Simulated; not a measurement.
# The complex V_Al-V_O in Al2O3 (R-3c) at charge −2, part 2 of 2

How does the lattice of Al2O3 (R-3c) respond to V_Al-V_O at charge −2, and which states lie at the filling edge? The model is a cell of 80 host atoms with 1 Al and 1 O taken out.

Plane-wave PAW DFT, PBEsol; relaxation and single points of a defect supercell at fixed charge in a uniform background.

So far: Set-up; Relaxing the atoms, PBEsol.

### 3. Levels and charges at this geometry

Level of this step: plane-wave PAW DFT, PBEsol; single point of a charged defect supercell on the structure relaxed with PBEsol; PAW set soft_1.

The relaxed structure is kept and the sampling changed to a 2×2×2 shifted mesh. This run also reports how far each state near the gap is spread, and the spin density at the nuclei.

The sampling is now a 2×2×2 shifted mesh.

Contents of qm2_M1.point/input.yaml:

```yaml
crystal:
  checkpoint: "../qm2_M1.relax.run"
  host: checkpoint
total_charge: -2
basis:
  ecutwfc: 420
  xc_grid: 2
hamiltonian:
  xc: pbesol
  pseudopotentials: { kind: paw, paw: { folder: soft_1 }, xc_functional: pbe }
kpoints:
  mp_grid: { grid: [2, 2, 2], shift: [0.5, 0.5, 0.5] }
magnetization:
  spin_polarized: true
  initial_magnetization: 1
  spin_locking: { lock_magnetization: hard }
scf:
  occupations: { method: fermi_dirac, width: 0.01 }
  max_iter: 80
output:
  forces: true
  eigenvalues: true
  charged_corrections:
    epsilon: [3.29, 3.29, 3.26]
    static_epsilon: [9.66, 9.66, 11.75]
    defect_position: [0.525512, 0.35197, 0.449054]
  eigenstates: { localisation: true }
  populations: true
  efg: {}
checkpoint:
  read: "../qm2_M1.relax.run"
  write: "../qm2_M1.point.run"
  compress: false
  write_wavefunctions: false
  write_every: 100000
```

Launch:

```console
> dft run input.yaml --threads 4 --pin off --max-ram 7536MiB --backend cpu --events-out ev --progress --plain --runs-dir out
```

Numbers of over 12 decimals in the logs are rounded to 6 here.

Output:

```text
[...]
crystal.checkpoint: the structure is that of <dir>, a `relax` run, at its step 6: its result, under pbesol at a charge of -2 e; 78 atoms read, 0 with a starting moment; crystal.structure_sha256 for this input is
[...]
Crystal: 78 atoms, lattice volume = 684.717 Å³
Basis set: ecut = 420 eV, 13355 PW (Γ), exchange–correlation on 144×144×144 points (8 copies of the dense FFT grid, shifted against one another)
Bands: 267, of which v1, the nominal top of the filled ones, is band 189 counted from 1 (188 counted from 0)
Symmetry: 1 space group operations
[...]
k-points: 4 of 8 (time reversal used)
[...]
Starting moments: Σ|m| = 1 μB on 78 of 78 sites; this step starts from the density that it was given
[...]
SCF iter   7: F=-42717.373716 eV  HF=-42717.373716 eV  |F-HF|=8.37e-10  |Δ(HF+E_count)|=   2.27e-8  Δρ=3.92e-7 (↑3.59e-7 ↓3.92e-7)  dr2=3.25e-9  dr2_m=8.11e-11  M=1.000 μB ∫|m|=1.028 μB  ethr=5.70e-12  ⟨swp⟩=4.0  Hψ=4999  notcnv=0
SCF 1 converged in 7 iterations: F = -42717.373716 eV  dr2 = 3.25e-9
[...]
SCF converged after 7 iterations
Stability checked in part: among states of this total moment the steps that led to this state did not find it unstable. No probe was made; neither looks for a lower state of another moment (fixed_total_moment; see scf.lower_state_search)
Magnetization: 1.0000 μB (189.0000 up, 188.0000 down)
Absolute magnetization: 1.0311 μB (∫|ρ↑−ρ↓|, with the PAW one-centre terms)
[...]
Per-site moments (μB) at R_I (Å): [(9.090574198463404e-5, 0.759713), (0.000195756, 0.763249), (0.000205454, 0.765666), [... 75 left out ...]
Free energy (F): -42717.373716 eV
[...]
Internal energy: -42717.373716 eV  (E = F + TS)
E sigma→0 (E₀):  -42717.373716 eV
Fermi energy:    10.926111 (↑ 11.931919, ↓ 9.785987) eV
[...]
--- Forces (eV/Å), atoms counted from 1 ---
  atom   1  Al     0.00153976    -0.01151277     0.00468975
  atom   2  Al    -0.00709094    -0.00916606     0.00584167
  [... 12 atoms left out ...]
  atom  15  O     -0.01049082    -0.05531068    -0.01761661
  [... 1 atom left out ...]
  atom  17  O      0.00028177     0.00441450     0.00568461
  [... 1 atom left out ...]
  atom  19  O     -0.01248950     0.01918065    -0.00836613
  [... 5 atoms left out ...]
  atom  25  O     -0.00372933    -0.00033776    -0.01010034
  [... 14 atoms left out ...]
  atom  40  Al    -0.01036736    -0.06288176    -0.02666895
  [... 5 atoms left out ...]
  atom  46  O     -0.01609347    -0.00108841     0.00622128
  [... 1 atom left out ...]
  atom  48  O     -0.01822971     0.03122023    -0.00514058
  [... 2 atoms left out ...]
  atom  51  Al    -0.00639482     0.02614593     0.03662035
  atom  52  Al    -0.01095452     0.05451940    -0.03917719
  [... 8 atoms left out ...]
  atom  61  Al     0.00821281    -0.00255689     0.00433958
  [... 17 atoms left out ...]
  max |Σ_I F_I| component: 8.48e-6 eV/Å
--- PAW observables at the nuclei: V_zz in 10²¹ V/m², potentials from the cell's mean, atoms counted from 1 ---
  [... 28 lines on atoms farther from the defect left out ...]
  atom  15  O  V_zz =    -4.238860   η = 0.3582   by run symmetry: allowed
            electrostatic potential = -624.102484 V   contact ρ = 2145.018222 e/Å³   contact ρ_s (e/Å³): all electrons +0.317320, valence +0.349441
  [... 2 lines on atoms farther from the defect left out ...]
  atom  17  O  V_zz =    -5.694100   η = 0.6403   by run symmetry: allowed
[...]
atom  19  O  V_zz =    -5.005616   η = 0.5998   by run symmetry: allowed
[...]
atom  25  O  V_zz =    -4.980913   η = 0.6436   by run symmetry: allowed
[...]
atom  40  Al V_zz =    +1.524646   η = 0.3668   by run symmetry: allowed
[...]
atom  46  O  V_zz =    -5.176654   η = 0.4572   by run symmetry: allowed
[...]
atom  48  O  V_zz =    -3.368796   η = 0.6242   by run symmetry: allowed
[...]
atom  51  Al V_zz =    +2.258826   η = 0.7646   by run symmetry: allowed
[...]
atom  52  Al V_zz =    +1.040459   η = 0.3084   by run symmetry: allowed
[...]
atom  61  Al V_zz =    -1.647503   η = 0.8830   by run symmetry: allowed
[...]
F Makov-Payne    = n/a  (the rows are of the electrons' constant alone; dft place-levels tells what screens the charge)
[...]
--- Band table (eV; the first three rows and the last of 8) ---
[...]
[... further k-points left out ...]
--- Löwdin populations: 78 sites ---
  site symbol       q [e]    m [muB]
     0     Al      1.7591     0.0003
     1     Al      1.7635     0.0009
  [... 12 atoms left out ...]
    14      O      6.7741     0.0276
  [... 1 atom left out ...]
    16      O      6.8213     0.0090
  [... 1 atom left out ...]
    18      O      6.8336     0.0024
  [... 5 atoms left out ...]
    24      O      6.8323     0.0033
  [... 14 atoms left out ...]
    39     Al      1.9208     0.3289
  [... 5 atoms left out ...]
    45      O      6.8295     0.0071
  [... 1 atom left out ...]
    47      O      6.7811     0.0139
  [... 2 atoms left out ...]
    50     Al      1.7978     0.1375
    51     Al      1.8604     0.1881
  [... 8 atoms left out ...]
    60     Al      1.7471     0.0006
  [... 17 atoms left out ...]
  spilling = 0.008245 (of n_electrons = 377.000000)
```

It took 1.9 min on 4 threads of Arm Neoverse V2, shared host; peak memory 3.9 GiB.

Reading the cycles: dr2 is the Hartree energy of the density residual (eV), the measure of convergence; HF is the Harris–Foulkes estimate of the energy, which meets the free energy F at convergence.

Under PBEsol at a 2×2×2 shifted mesh the largest force component on this structure is 0.06 eV/Å.

States next to the filling edge at the first k-point, on the run's own zero (eigenstates.tsv). The participation number counts the atoms that a state is spread over, of 78; bands count from 0.

```
spin  band  energy (eV)  occupation  participation  largest share on  share
down   182        7.026        1.00           29.1               O19   0.10
down   183        7.296        1.00           11.7               O17   0.17
down   184        7.498        1.00            6.3               O17   0.36
down   185        7.537        1.00            6.2               O46   0.36
down   186        7.662        1.00            5.2               O24   0.39
down   187        7.942        1.00            4.4               O19   0.33
down   188       11.627        0.00            9.0              Al40   0.24
down   189       13.747        0.00           72.3              Al40   0.03
down   190       14.933        0.00           55.8              Al51   0.07
down   191       15.291        0.00           12.7              Al40   0.21
down   192       15.673        0.00           30.0              Al52   0.11
  up   183        7.284        1.00           11.8               O17   0.17
  up   184        7.487        1.00            6.4               O17   0.36
  up   185        7.527        1.00            6.6               O46   0.34
  up   186        7.657        1.00            5.0               O24   0.40
  up   187        7.935        1.00            4.4               O19   0.34
  up   188       10.128        1.00            7.6              Al40   0.28
  up   189       13.639        0.00           74.5              Al51   0.02
  up   190       14.537        0.00            9.1              Al51   0.22
  up   191       14.790        0.00           21.9              Al52   0.15
  up   192       15.339        0.00           40.4              Al51   0.08
  up   193       16.010        0.00           66.4               O63   0.03
```

Under PBEsol at the first k-point of a 2×2×2 shifted mesh, the highest filled state is spin up, spread over 8 of 78 atoms, and the lowest empty one, 1.50 eV above it, is spin down, spread over 9 of 78 atoms.

Valence electrons by atom (Löwdin), nearest atoms first, with the excess over far atoms of the same element, which can also hold differences between inequivalent host sites (the log counts sites from 0):

```
atom  distance from the centre (Å)  electrons  excess
Al51                          2.24      1.798   0.034
 O17                          2.25      6.821   0.038
 O46                          2.30      6.830   0.047
 O25                          2.36      6.832   0.049
 O19                          2.37      6.834   0.051
Al40                          2.49      1.921   0.157
 O15                          2.69      6.774  -0.009
Al52                          2.74      1.860   0.097
```

The atoms' spheres hold 0.28 of the 1 μB, none over 0.04 μB.

Isotropic hyperfine couplings from the contact spin densities (Fermi contact term with core polarisation, no dipolar part), the largest:

```
atom  isotope  distance from the centre (Å)  contact spin density (e/Å³)  A (MHz)
Al40     27Al                          2.49                         2.17    374.0
Al52     27Al                          2.74                        0.739    127.7
Al51     27Al                          2.24                        0.469     80.9
 O56      17O                          3.48                        0.598    -53.8
 O78      17O                          3.28                        0.527    -47.4
 O15      17O                          2.69                        0.317    -28.5
 O45      17O                          3.59                        0.225    -20.2
 O63      17O                          2.95                        0.200    -17.9
Al12     27Al                          5.25                       0.0925     16.0
 O44      17O                          3.01                        0.176    -15.8
```

From the caveats of place-levels on the PBEsol run of this state at a 2×2×2 shifted mesh, each cut to its opening words:

- charge −2 (1 μB): it parts from the run at its places by a charge that spreads by about 1.8 Å along one vector (1.4 Å or more is wide), by its potential at epsilon [3.29, 3.29, [...]
- charge −2 (1 μB): its displacements don't fall off away from the defect: farther atoms stand 0.02 Å off the host's places

### 4. Results

```json
{
  "charge": "−2",
  "total moment": "1.00 μB, locked in the input",
  "energy gained in the first finished relaxation of this state as set up": "5.28 eV, from the randomly displaced start",
  "largest displacement from the ideal sites": "0.22 Å",
  "atoms nearest to the centre": "Al 2.24, O 2.25, O 2.30, O 2.36, O 2.37, Al 2.49 Å",
  "correction by place-levels, image charge and alignment (PBEsol)": "1.69 eV",
  "highest filled state at the first k-point": "spin up, spread over 8 of 78 atoms",
  "lowest empty state at the first k-point": "1.50 eV above it, spin down, spread over 9 of 78 atoms",
  "largest contact hyperfine coupling": "374 MHz (27Al, Al40)"
}
```

At charge −2 the cell relaxes by 5.28 eV from its start (a figure that depends in part on that start) in its first finished relaxation; after the last one (PBEsol) atoms stand up to 0.22 Å from the ideal sites; at the first k-point the highest filled state is spread over 8 of 78 atoms and the lowest empty one lies 1.50 eV above it. place-levels (PBEsol) holds charge −2 at 1 μB, and puts (−1/−2) at 4.27 eV above the valence top, with a gap of 6.04 eV. The energy fell by 5.281 eV from the randomly displaced start; against the sites as typed, Al1 ends farthest off, by 0.22 Å, once the mean shift is taken out. Against a neutral run at the same places, place-levels reads the difference in charge as wide (1.82 Å where it is widest against the cell, wide from 1.36 Å); the carrier so read can be that of either run. Keep in mind: PBEsol makes the gap too small and tends to spread out bound carriers.

[Logs are printed without paths, hosts, clocks, repeated set-up lines and the standing remarks that a program may print on its own settings, such as how far it seeks lower states.]

[Hosts, paths, dates, database ids (printed as entryN), source tags and the programs' standing remarks are cut or masked in the printed files.]

[A defect's name tells the site on which it was built; relaxed atoms can leave that site.]

[For some hosts the program warned that the k-mesh of the response run may be too coarse for force constants and the static dielectric constant; such warnings are not shown here.]
